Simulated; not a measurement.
## The self-interstitial Al_i (6-fold void) in AlN (P6_3mc) at charge 0

Aim: the structure, spin and electronic states of Al_i (6-fold void) in AlN (P6_3mc) with charge 0. The model is a cell of 72 host atoms with 1 Al put in.

Main program and level: unnamed code; plane-wave PAW DFT, PBE; relaxation and single points of a defect supercell.

### Step 1. The starting structure

The cell holds 73 atoms: 37 Al and 36 N. Cell: a = 9.389 Å, b = 9.389 Å, c = 10.035 Å, α = 90.0°, β = 90.0°, γ = 120.0°. It derives from AlN (space group P6_3mc). Nearest the centre at fractional (0.768, 0.717, 0.095): Al73 at 0.00 Å, Al65 at 1.84 Å, N71 at 1.84 Å, N60 at 1.84 Å, Al62 at 1.84 Å, N68 at 1.84 Å, Al70 at 1.84 Å, Al33 at 2.80 Å.

As a file:

```xyz
73
Lattice="9.3893 0.0000 0.0000 -4.6946 8.1313 0.0000 0.0000 0.0000 10.0348" Properties=species:S:1:pos:R:3 pbc="T T T"
Al    1.5649    0.9035    2.5049
Al    0.0000    1.8070    5.0136
N     1.5649    0.9035    4.4192
N     0.0000    1.8070    1.9104
Al    1.5649    0.9035    7.5223
Al    0.0000    1.8070   10.0310
N     1.5649    0.9035    9.4366
N     0.0000    1.8070    6.9279
Al    0.0000    3.6139    2.5049
Al   -1.5649    4.5174    5.0136
N     0.0000    3.6139    4.4192
N    -1.5649    4.5174    1.9104
Al    0.0000    3.6139    7.5223
Al   -1.5649    4.5174   10.0310
N     0.0000    3.6139    9.4366
N    -1.5649    4.5174    6.9279
Al   -1.5649    6.3244    2.5049
Al   -3.1298    7.2279    5.0136
N    -1.5649    6.3244    4.4192
N    -3.1298    7.2279    1.9104
Al   -1.5649    6.3244    7.5223
Al   -3.1298    7.2279   10.0310
N    -1.5649    6.3244    9.4366
N    -3.1298    7.2279    6.9279
Al    4.6946    0.9035    2.5049
Al    3.1298    1.8070    5.0136
N     4.6946    0.9035    4.4192
N     3.1298    1.8070    1.9104
Al    4.6946    0.9035    7.5223
Al    3.1298    1.8070   10.0310
N     4.6946    0.9035    9.4366
N     3.1298    1.8070    6.9279
Al    3.1298    3.6139    2.5049
Al    1.5649    4.5174    5.0136
N     3.1298    3.6139    4.4192
N     1.5649    4.5174    1.9104
Al    3.1298    3.6139    7.5223
Al    1.5649    4.5174   10.0310
N     3.1298    3.6139    9.4366
N     1.5649    4.5174    6.9279
Al    1.5649    6.3244    2.5049
Al    0.0000    7.2279    5.0136
N     1.5649    6.3244    4.4192
N     0.0000    7.2279    1.9104
Al    1.5649    6.3244    7.5223
Al    0.0000    7.2279   10.0310
N     1.5649    6.3244    9.4366
N     0.0000    7.2279    6.9279
Al    7.8244    0.9035    2.5049
Al    6.2595    1.8070    5.0136
N     7.8244    0.9035    4.4192
N     6.2595    1.8070    1.9104
Al    7.8244    0.9035    7.5223
Al    6.2595    1.8070   10.0310
N     7.8244    0.9035    9.4366
N     6.2595    1.8070    6.9279
Al    6.2595    3.6139    2.5049
Al    4.6946    4.5174    5.0136
N     6.2595    3.6139    4.4192
N     4.6946    4.5174    1.9104
Al    6.2595    3.6139    7.5223
Al    4.6946    4.5174   10.0310
N     6.2595    3.6139    9.4366
N     4.6946    4.5174    6.9279
Al    4.6946    6.3244    2.5049
Al    3.1298    7.2279    5.0136
N     4.6946    6.3244    4.4192
N     3.1298    7.2279    1.9104
Al    4.6946    6.3244    7.5223
Al    3.1298    7.2279   10.0310
N     4.6946    6.3244    9.4366
N     3.1298    7.2279    6.9279
Al    3.8455    5.8341    0.9533
```

Known beforehand: the electronic dielectric constant, (4.49, 4.49, 4.72), and the static one, (8.15, 8.15, 9.65), computed on the host (DFPT, PBEsol, on the r2SCAN cell), and a cell off the functional's own equilibrium shifts the ionic part.

The cell's shortest repeat is 9.4 Å.

Spin is on, and the cell's moment is fixed at 1 μB.

### Step 2. Relaxation, PBE

Each atom starts 0.05 Å or so off its site in a random direction: a symmetric start keeps its symmetry, and would miss off-centre moves and Jahn–Teller distortions. Forces are taken at the zone centre alone. The electron count is odd, so at least one spin is unpaired; this run locks the moment at 1 μB.

File q0_M1.relax_smeared/input.yaml:

```yaml
crystal:
  lattice:
    - [3.12975696, 3.0e-08, 0.0]
    - [-1.5648785, 2.71044902, 0.0]
    - [0.0, 0.0, 5.0174033]
  atoms:
    - { symbol: Al, position: [0.66666667, 0.33333333, 0.49923537] }
    - { symbol: Al, position: [0.33333333, 0.66666667, 0.99923537] }
    - { symbol: "N", position: [0.66666667, 0.33333333, 0.88076463] }
    - { symbol: "N", position: [0.33333333, 0.66666667, 0.38076463] }
  supercell: [3, 3, 2]
  defects:
    - { interstitial: { symbol: Al, position: [0.768304, 0.717485, 0.095] } }
basis:
  ecutwfc: 420
  xc_grid: 2
hamiltonian:
  xc: pbe
  pseudopotentials: { kind: paw, paw: { folder: soft_1 } }
kpoints:
  mp_grid: { grid: [1, 1, 1] }
magnetization:
  spin_polarized: true
  initial_magnetization: 1
  spin_locking: { lock_magnetization: hard }
scf:
  occupations: { method: fermi_dirac, width: 0.01 }
  max_iter: 80
output:
  forces: true
  charged_corrections: { epsilon: [4.49, 4.49, 4.72], static_epsilon: [8.15, 8.15, 9.65] }
relax:
  f_tol: 0.01
  max_steps: 80
  random_displacement: { amplitude: 0.05, seed: 9108 }
checkpoint:
  write: "../q0_M1.relax_smeared.run"
  compress: false
  write_wavefunctions: true
  write_every: 100000
```

Command:

```bash
$ dft run input.yaml --threads 4 --pin off --max-ram 7536MiB --backend cpu --events-out ev --progress --plain --runs-dir out
```

Numbers of over 12 decimals in the logs are rounded to 6 here.

Log:

```text
[... repeated set-up lines and file paths are left out, and long positions are rounded to six places ...]
Engine: dft, aarch64-unknown-linux-gnu
Pseudopotentials: kind: paw
Pseudopotential: Al, paw, valence charge 3, recommended cutoff 420 eV (normal), soft_1/Al.paw
Pseudopotential: N, paw, valence charge 5, recommended cutoff 420 eV (normal), soft_1/N.paw
Functional definition: PBE
  parameter kappa = 0.804
  parameter beta = 0.066725
  exchange = pbe_x(kappa = kappa, mu = beta*pi^2/3)
  correlation = pbe_c(beta = beta)
Crystal: 73 atoms, lattice volume = 766.132 Å³
Basis set: ecut = 420 eV, 14913 PW (Γ), exchange–correlation on 128×128×144 points (8 copies of the dense FFT grid, shifted against one another)
Bands: 219, of which v1, the nominal top of the filled ones, is band 146 counted from 1 (145 counted from 0)
Symmetry: 1 space group operations
k-points: 1
Non-local potential: Al, projectors of the file, l = 0: 2, l = 1: 2, l = 2: 1
Non-local potential: N, projectors of the file, l = 0: 2, l = 1: 2, l = 2: 1
PAW form: soft (Blöchl's): semilocal exchange-correlation on the pseudo side does not see the compensation charge
PAW one-centre angular grid: Al, 110 points (default); XC on 64 Gauss nodes
PAW one-centre angular grid: N, 110 points (default); XC on 64 Gauss nodes
Initial density: superposition of atomic densities (chi_scale 0.1, normalization cell, long waves kept (reshape's long-wave potential 0.16 eV rms))
Starting moments: Σ|m| = 1 μB on 73 of 73 sites
Initial wavefunctions: pseudopotential atomic-orbital guess
Functional: x = pbe(κ = 0.804, μ = 0.219515), c = pbe(β = 0.066725)
SCF iter   1: F=—  HF=-33841.706374 eV  |F-HF|=—  |Δ(HF+E_count)|=         —  Δρ=6.88e-2 (↑6.88e-2 ↓6.86e-2)  dr2=1.82e2  dr2_m=1.65e-1  M=1.000 μB ∫|m|=1.006 μB  β_m=0.30  ethr=3.10e-3  ⟨swp⟩=6.0  Hψ=2018  notcnv=0  defer=43
preconditioner: auto → Resta (q_TF=auto, 2.322 Å⁻¹)  ε∞=3.7  [insulator: Δε(μ)=1.237 eV  Ē_g=14.006 eV  σ=0.010 eV  W_gap=1.00  n_scr=162 (ndim 8)  ℏωp=22.9 eV  f_vac=0.000  D(μ)=0.00/eV (n_scr^D=0)  ε∞_Penn≈3.7]
spin=Collinear: Resta preconditioning applied to the charge; magnetization (m = ρ↑ − ρ↓) channel mixes plain (no charge-response kernel on spin).
SCF iter   2: F=—  HF=-33800.038405 eV  |F-HF|=—  |Δ(HF+E_count)|=    4.17e1  Δρ=3.32e-2 (↑3.31e-2 ↓3.32e-2)  dr2=4.43e1  dr2_m=5.96e-2  M=1.000 μB ∫|m|=1.011 μB  β_m=0.43  ethr=3.10e-3  ⟨swp⟩=3.0  Hψ=809  notcnv=0  defer=139
SCF iter   3: F=—  HF=-33788.004119 eV  |F-HF|=—  |Δ(HF+E_count)|=    1.20e1  Δρ=1.36e-2 (↑1.35e-2 ↓1.36e-2)  dr2=3.35e0  dr2_m=3.09e-3  M=1.000 μB ∫|m|=1.045 μB  β_m=0.65  ethr=3.10e-3  ⟨swp⟩=3.5  Hψ=1114  notcnv=0  defer=137
SCF iter   4: F=—  HF=-33787.658643 eV  |F-HF|=—  |Δ(HF+E_count)|=   3.45e-1  Δρ=3.48e-3 (↑3.48e-3 ↓2.99e-3)  dr2=3.70e-1  dr2_m=4.78e-3  M=1.000 μB ∫|m|=1.095 μB  β_m=0.62  ethr=1.15e-3  ⟨swp⟩=2.0  Hψ=514  notcnv=0  defer=137
SCF iter   5: F=—  HF=-33787.653044 eV  |F-HF|=—  |Δ(HF+E_count)|=   5.60e-3  Δρ=8.43e-4 (↑8.43e-4 ↓7.47e-4)  dr2=1.48e-2  dr2_m=1.85e-4  M=1.000 μB ∫|m|=1.104 μB  β_m=0.72  ethr=1.27e-4  ⟨swp⟩=3.0  Hψ=540  notcnv=0  defer=137
SCF iter   6: F=—  HF=-33787.663160 eV  |F-HF|=—  |Δ(HF+E_count)|=   1.01e-2  Δρ=3.68e-4 (↑3.67e-4 ↓3.68e-4)  dr2=3.80e-3  dr2_m=1.09e-5  M=1.000 μB ∫|m|=1.108 μB  β_m=0.73  ethr=5.08e-6  ⟨swp⟩=2.5  Hψ=806  notcnv=0  defer=137
SCF iter   7: F=—  HF=-33787.664479 eV  |F-HF|=—  |Δ(HF+E_count)|=   1.32e-3  Δρ=1.04e-4 (↑1.01e-4 ↓1.04e-4)  dr2=2.70e-4  dr2_m=1.06e-6  M=1.000 μB ∫|m|=1.110 μB  β_m=0.84  ethr=1.30e-6  ⟨swp⟩=2.0  Hψ=602  notcnv=0  defer=137
SCF iter   8: F=—  HF=-33787.665338 eV  |F-HF|=—  |Δ(HF+E_count)|=   8.59e-4  Δρ=4.21e-5 (↑4.21e-5 ↓3.98e-5)  dr2=5.35e-5  dr2_m=1.50e-7  M=1.000 μB ∫|m|=1.110 μB  β_m=0.80  ethr=9.27e-8  ⟨swp⟩=2.0  Hψ=558  notcnv=0  defer=137
SCF iter   9: F=—  HF=-33787.665338 eV  |F-HF|=—  |Δ(HF+E_count)|=   4.70e-7  Δρ=1.70e-5 (↑1.70e-5 ↓1.70e-5)  dr2=8.94e-6  dr2_m=9.44e-9  M=1.000 μB ∫|m|=1.110 μB  β_m=0.73  ethr=1.84e-8  ⟨swp⟩=2.0  Hψ=592  notcnv=0  defer=137
SCF iter  10: F=-33787.665337 eV  HF=-33787.665337 eV  |F-HF|=1.15e-7  |Δ(HF+E_count)|=   7.61e-7  Δρ=4.04e-6 (↑4.04e-6 ↓3.99e-6)  dr2=4.35e-7  dr2_m=1.46e-9  M=1.000 μB ∫|m|=1.110 μB  ethr=8.59e-10  ⟨swp⟩=3.0  Hψ=1028  notcnv=0
SCF 1 converged in 10 iterations: F = -33787.665337 eV  dr2 = 4.35e-7
  greatest PAW one-centre occupation: 0.820 electrons in one spin orbital (limit 2), on the N atom at site 67 (counted from 0), in its partial waves of l = 0
relax step   1: F+E_penalty+E_count = -33787.66533737 eV  Δ(F+E_penalty+E_count) = +0.000e0 eV  max|allowed force component| = 1.271e1 eV/Å  Δτ_max = 0.0000 Å  (10 SCF iters, dr2 threshold 2.50e-6 eV, accepted)
[... the SCF cycles and remarks between the steps are left out from here to the last step ...]
relax step   2: F+E_penalty+E_count = -33794.50711357 eV  Δ(F+E_penalty+E_count) = -6.842e0 eV  max|allowed force component| = 5.227e0 eV/Å  Δτ_max = 0.1968 Å  (7 SCF iters, dr2 threshold 1.00e-4 eV, accepted)
relax step   3: F+E_penalty+E_count = -33797.10209336 eV  Δ(F+E_penalty+E_count) = -2.595e0 eV  max|allowed force component| = 9.128e-1 eV/Å  Δτ_max = 0.1810 Å  (7 SCF iters, dr2 threshold 1.00e-4 eV, accepted)
relax step   4: F+E_penalty+E_count = -33797.55942417 eV  Δ(F+E_penalty+E_count) = -4.573e-1 eV  max|allowed force component| = 1.085e0 eV/Å  Δτ_max = 0.2000 Å  (7 SCF iters, dr2 threshold 5.21e-5 eV, accepted)
relax step   5: F+E_penalty+E_count = -33797.88063505 eV  Δ(F+E_penalty+E_count) = -3.212e-1 eV  max|allowed force component| = 8.220e-1 eV/Å  Δτ_max = 0.2000 Å  (6 SCF iters, dr2 threshold 7.36e-5 eV, accepted)
relax step   6: F+E_penalty+E_count = -33798.12472951 eV  Δ(F+E_penalty+E_count) = -2.441e-1 eV  max|allowed force component| = 4.704e-1 eV/Å  Δτ_max = 0.1906 Å  (7 SCF iters, dr2 threshold 1.00e-4 eV, accepted)
relax step   7: F+E_penalty+E_count = -33798.33554746 eV  Δ(F+E_penalty+E_count) = -2.108e-1 eV  max|allowed force component| = 4.918e-1 eV/Å  Δτ_max = 0.2000 Å  (6 SCF iters, dr2 threshold 7.25e-5 eV, accepted)
relax step   8: F+E_penalty+E_count = -33798.42119950 eV  Δ(F+E_penalty+E_count) = -8.565e-2 eV  max|allowed force component| = 3.303e-1 eV/Å  Δτ_max = 0.0814 Å  (5 SCF iters, dr2 threshold 7.92e-5 eV, accepted)
relax step   9: F+E_penalty+E_count = -33798.49043146 eV  Δ(F+E_penalty+E_count) = -6.923e-2 eV  max|allowed force component| = 4.032e-1 eV/Å  Δτ_max = 0.0784 Å  (5 SCF iters, dr2 threshold 4.92e-5 eV, accepted)
relax step  10: F+E_penalty+E_count = -33798.52478299 eV  Δ(F+E_penalty+E_count) = -3.435e-2 eV  max|allowed force component| = 2.032e-1 eV/Å  Δτ_max = 0.0861 Å  (5 SCF iters, dr2 threshold 7.33e-5 eV, accepted)
relax step  11: F+E_penalty+E_count = -33798.53699223 eV  Δ(F+E_penalty+E_count) = -1.221e-2 eV  max|allowed force component| = 7.043e-2 eV/Å  Δτ_max = 0.0405 Å  (5 SCF iters, dr2 threshold 1.05e-5 eV, accepted)
relax step  12: F+E_penalty+E_count = -33798.53884064 eV  Δ(F+E_penalty+E_count) = -1.848e-3 eV  max|allowed force component| = 2.855e-2 eV/Å  Δτ_max = 0.0225 Å  (7 SCF iters, dr2 threshold 5.96e-7 eV, accepted)
relax step  13: F+E_penalty+E_count = -33798.53919985 eV  Δ(F+E_penalty+E_count) = -3.592e-4 eV  max|allowed force component| = 1.627e-2 eV/Å  Δτ_max = 0.0094 Å  (7 SCF iters, accepted)
SCF iter   1: F=—  HF=-33798.538519 eV  |F-HF|=—  |Δ(HF+E_count)|=         —  Δρ=4.20e-5 (↑4.20e-5 ↓4.20e-5)  dr2=7.02e-5  dr2_m=1.63e-7  M=1.000 μB ∫|m|=1.081 μB  β_m=0.30  ethr=2.05e-7  ⟨swp⟩=4.0  Hψ=1012  notcnv=0  defer=136
SCF iter   2: F=—  HF=-33798.539245 eV  |F-HF|=—  |Δ(HF+E_count)|=   7.26e-4  Δρ=2.88e-5 (↑2.88e-5 ↓2.87e-5)  dr2=3.06e-5  dr2_m=9.47e-8  M=1.000 μB ∫|m|=1.081 μB  β_m=0.58  ethr=2.41e-8  ⟨swp⟩=1.0  Hψ=504  notcnv=0  defer=136
SCF iter   3: F=—  HF=-33798.539237 eV  |F-HF|=—  |Δ(HF+E_count)|=   7.86e-6  Δρ=7.01e-6 (↑6.94e-6 ↓7.01e-6)  dr2=1.38e-6  dr2_m=7.52e-9  M=1.000 μB ∫|m|=1.081 μB  β_m=0.59  ethr=1.05e-8  ⟨swp⟩=2.0  Hψ=521  notcnv=0  defer=136
SCF iter   4: F=—  HF=-33798.539237 eV  |F-HF|=—  |Δ(HF+E_count)|=   2.03e-7  Δρ=2.28e-6 (↑2.20e-6 ↓2.28e-6)  dr2=1.35e-7  dr2_m=1.78e-9  M=1.000 μB ∫|m|=1.081 μB  β_m=0.72  ethr=4.76e-10  ⟨swp⟩=2.0  Hψ=571  notcnv=0  defer=136
iter 5 did not close the SCF: its close was put off for a magnetic moment that had not settled (scf_convergence_deferred on its scf_iter line)
SCF iter   5: F=-33798.539237 eV  HF=-33798.539237 eV  |F-HF|=4.31e-9  |Δ(HF+E_count)|=   6.97e-9  Δρ=6.70e-7 (↑6.70e-7 ↓5.96e-7)  dr2=1.08e-8  dr2_m=3.48e-10  M=1.000 μB ∫|m|=1.081 μB  β_m=0.71  ethr=3.44e-11  ⟨swp⟩=3.0  Hψ=956  notcnv=0
SCF iter   6: F=-33798.539237 eV  HF=-33798.539237 eV  |F-HF|=5.09e-11  |Δ(HF+E_count)|=  9.39e-10  Δρ=3.04e-7 (↑2.66e-7 ↓3.04e-7)  dr2=1.65e-9  dr2_m=1.56e-10  M=1.000 μB ∫|m|=1.081 μB  ethr=3.73e-12  ⟨swp⟩=1.0  Hψ=1039  notcnv=0
SCF 14 converged in 6 iterations: F = -33798.539237 eV  dr2 = 1.65e-9
relax step  14: F+E_penalty+E_count = -33798.53923711 eV  Δ(F+E_penalty+E_count) = -3.726e-5 eV  max|allowed force component| = 8.053e-3 eV/Å  Δτ_max = 0.0024 Å  (6 SCF iters, accepted)
NSCF: frozen V_eff on 1 k-points
the band table was solved once a step of the walk had ended and its energy, with any forces and stress, was formed, with the checks that follow a solve (2184 applications of the Hamiltonian). They found nothing against the state; [...]
SCF converged after 6 iterations
Stability checked in part: among states of this total moment the steps that led to this state did not find it unstable. No probe was made; neither looks for a lower state of another moment (fixed_total_moment; see scf.lower_state_search)
Magnetization: 1.0000 μB (146.0000 up, 145.0000 down)
Absolute magnetization: 1.0822 μB (∫|ρ↑−ρ↓|, with the PAW one-centre terms)
Spin contamination: 0.0006 ħ² per cell (⟨S²⟩ above its minimum at these occupations)
Per-site moments (μB) at R_I (Å): [(0.00185955, 0.782035), (0.00148454, 0.771234), (0.00865271, 0.781503), [... 70 left out ...]
Free energy (F): -33798.539237 eV
Harris-Foulkes:  -33798.539237 eV  (|F-HF|=5.09e-11)
Internal energy: -33798.539237 eV  (E = F + TS)
E sigma→0 (E₀):  -33798.539237 eV
Fermi energy:    11.259222 (↑ 11.466765, ↓ 10.489913) eV
--- Per-component energies (eV) ---
  E_band       = 578.614700
  E_kinetic    = 5679.366621
  E_local      = -7684.281259  (includes V_loc(G=0)·N_el)
  E_nonlocal   = 1615.042316
  E_hartree    = 2862.913213
  E_xc         = -3607.814168
  E_vxc        = -3886.542734  (∫ρ·V_xc dr)
  E_paw        = -21992.238678  (= ΣΔE_a)
  E_vpaw       = -870.828330  (= ΣTr[D̂ρ^β])
  E_aug_tail   = 0.031625  (compensation charges beyond the density's cutoff)
  E_ewald      = -10671.558906
  E_smearing   = -0.000000  (= −TS)
  E_closure    = -0.000000  (closes the sum)
  Σ components = -33798.539237   (vs F -33798.539237, Δ=0.00e0)
--- Forces (eV/Å), atoms counted from 1 ---
  atom   1  Al     0.00001095     0.00006963     0.00012507
  atom   2  Al    -0.00001720    -0.00031069     0.00026723
  [... 30 atoms left out ...]
  atom  33  Al    -0.00041002     0.00021380     0.00047930
  [... 5 atoms left out ...]
  atom  39  N      0.00065668    -0.00336405    -0.00346308
  [... 1 atom left out ...]
  atom  41  Al    -0.00017156     0.00157589     0.00031894
  [... 18 atoms left out ...]
  atom  60  N      0.00185726    -0.00216774     0.00206432
  [... 1 atom left out ...]
  atom  62  Al    -0.00488496     0.00504480     0.00234679
  [... 2 atoms left out ...]
  atom  65  Al    -0.00062546     0.00121517    -0.00097084
  [... 2 atoms left out ...]
  atom  68  N      0.00092385    -0.00101919     0.00656669
  [... 1 atom left out ...]
  atom  70  Al    -0.00137685    -0.00109563     0.00602222
  atom  71  N      0.00544544    -0.00187950    -0.00718298
  [... 1 atom left out ...]
  atom  73  Al     0.00158721     0.00024503    -0.00424092
  max |Σ_I F_I| component: 1.46e-5 eV/Å
--- Band table (eV) ---
  k-point 0 ↑: bands = ["-8.1056", "-7.3528", "-7.1445", "-6.9482", [... 211 left out ...] "17.4257", "17.6144", "17.7412", "17.7549"]
  k-point 0 ↓: bands = ["-8.0839", "-7.3343", "-7.1262", "-6.9286", [... 211 left out ...] "17.4667", "17.6568", "17.7803", "17.8076"]
--- Relaxed structure (14 steps of the walk, 14 accepted, 0 SCFs on fresh bases) ---
  F+E_penalty+E_count = -33798.53923711 eV   max|allowed force component| = 8.053e-3 eV/Å
  atoms:
    - { symbol: Al, position: [0.223503, 0.112029, 0.247998] }
    - { symbol: Al, position: [0.113728, 0.223357, 0.500123] }
    [... 30 atoms left out ...]
    - { symbol: Al, position: [0.550735, 0.432904, 0.258111] }
    [... 5 atoms left out ...]
    - { symbol: N, position: [0.555727, 0.442904, 0.937488] }
    [... 1 atom left out ...]
    - { symbol: Al, position: [0.537166, 0.784990, 0.282107] }
    [... 18 atoms left out ...]
    - { symbol: N, position: [0.777582, 0.567919, 0.191922] }
    [... 1 atom left out ...]
    - { symbol: Al, position: [0.783754, 0.557909, 0.981714] }
    [... 2 atoms left out ...]
    - { symbol: Al, position: [0.916371, 0.784994, 0.282101] }
    [... 2 atoms left out ...]
    - { symbol: N, position: [0.771816, 0.875101, 0.264089] }
    [... 1 atom left out ...]
    - { symbol: Al, position: [0.769425, 0.870258, 0.938928] }
    - { symbol: N, position: [0.905792, 0.773990, 0.913826] }
    [... 1 atom left out ...]
    - { symbol: Al, position: [0.688350, 0.708175, 0.135642] }
```

The job ended after 1.7 min (4 threads of Arm Neoverse V1, shared host; peak memory 1.2 GiB; 6.5 min of CPU time).

The steps of the relaxation:

```csv
step,energy less that of the first step (eV),largest force component (eV/Å)
1,0.0000,12.7115
2,-6.8418,5.2269
3,-9.4368,0.9128
4,-9.8941,1.0849
5,-10.2153,0.8220
6,-10.4594,0.4704
7,-10.6702,0.4918
8,-10.7559,0.3303
9,-10.8251,0.4032
10,-10.8594,0.2032
11,-10.8717,0.0704
12,-10.8735,0.0285
13,-10.8739,0.0163
14,-10.8739,0.0081
```

The atoms that moved most (Å, from the sites as typed, ahead of the random displacement, the mean shift of all atoms taken out):

```csv
atom,dx,dy,dz,length
Al73,-0.706,-0.066,0.405,0.817
N68,0.010,-0.102,0.737,0.744
Al70,0.010,-0.141,-0.612,0.628
Al65,0.225,0.069,0.323,0.400
Al41,-0.206,0.069,0.323,0.389
N71,0.177,-0.021,-0.269,0.323
N47,-0.158,-0.021,-0.269,0.313
N67,0.112,-0.021,0.248,0.273
```

The largest force component ends at 0.0081 eV/Å, within the tolerance of 0.01 eV/Å. The energy fell by 10.87 eV, counted from the randomly displaced start.

Neighbours of Al73 at the end:

```csv
atom,distance (Å)
N68,1.872
N36,1.964
N60,1.964
Al70,2.374
Al41,2.391
Al65,2.392
Al38,2.538
Al62,2.538
Al33,2.554
```

(Part 1 of 2 ends here.)

[Logs are printed without paths, hosts, clocks, repeated set-up lines and the standing remarks that a program may print on its own settings, such as how far it seeks lower states.]

[Hosts, paths, dates, database ids (printed as entryN), source tags and the programs' standing remarks are cut or masked in the printed files.]

[A defect's name tells the site on which it was built; relaxed atoms can leave that site.]

[For some hosts the program warned that the k-mesh of the response run may be too coarse for force constants and the static dielectric constant; such warnings are not shown here.]
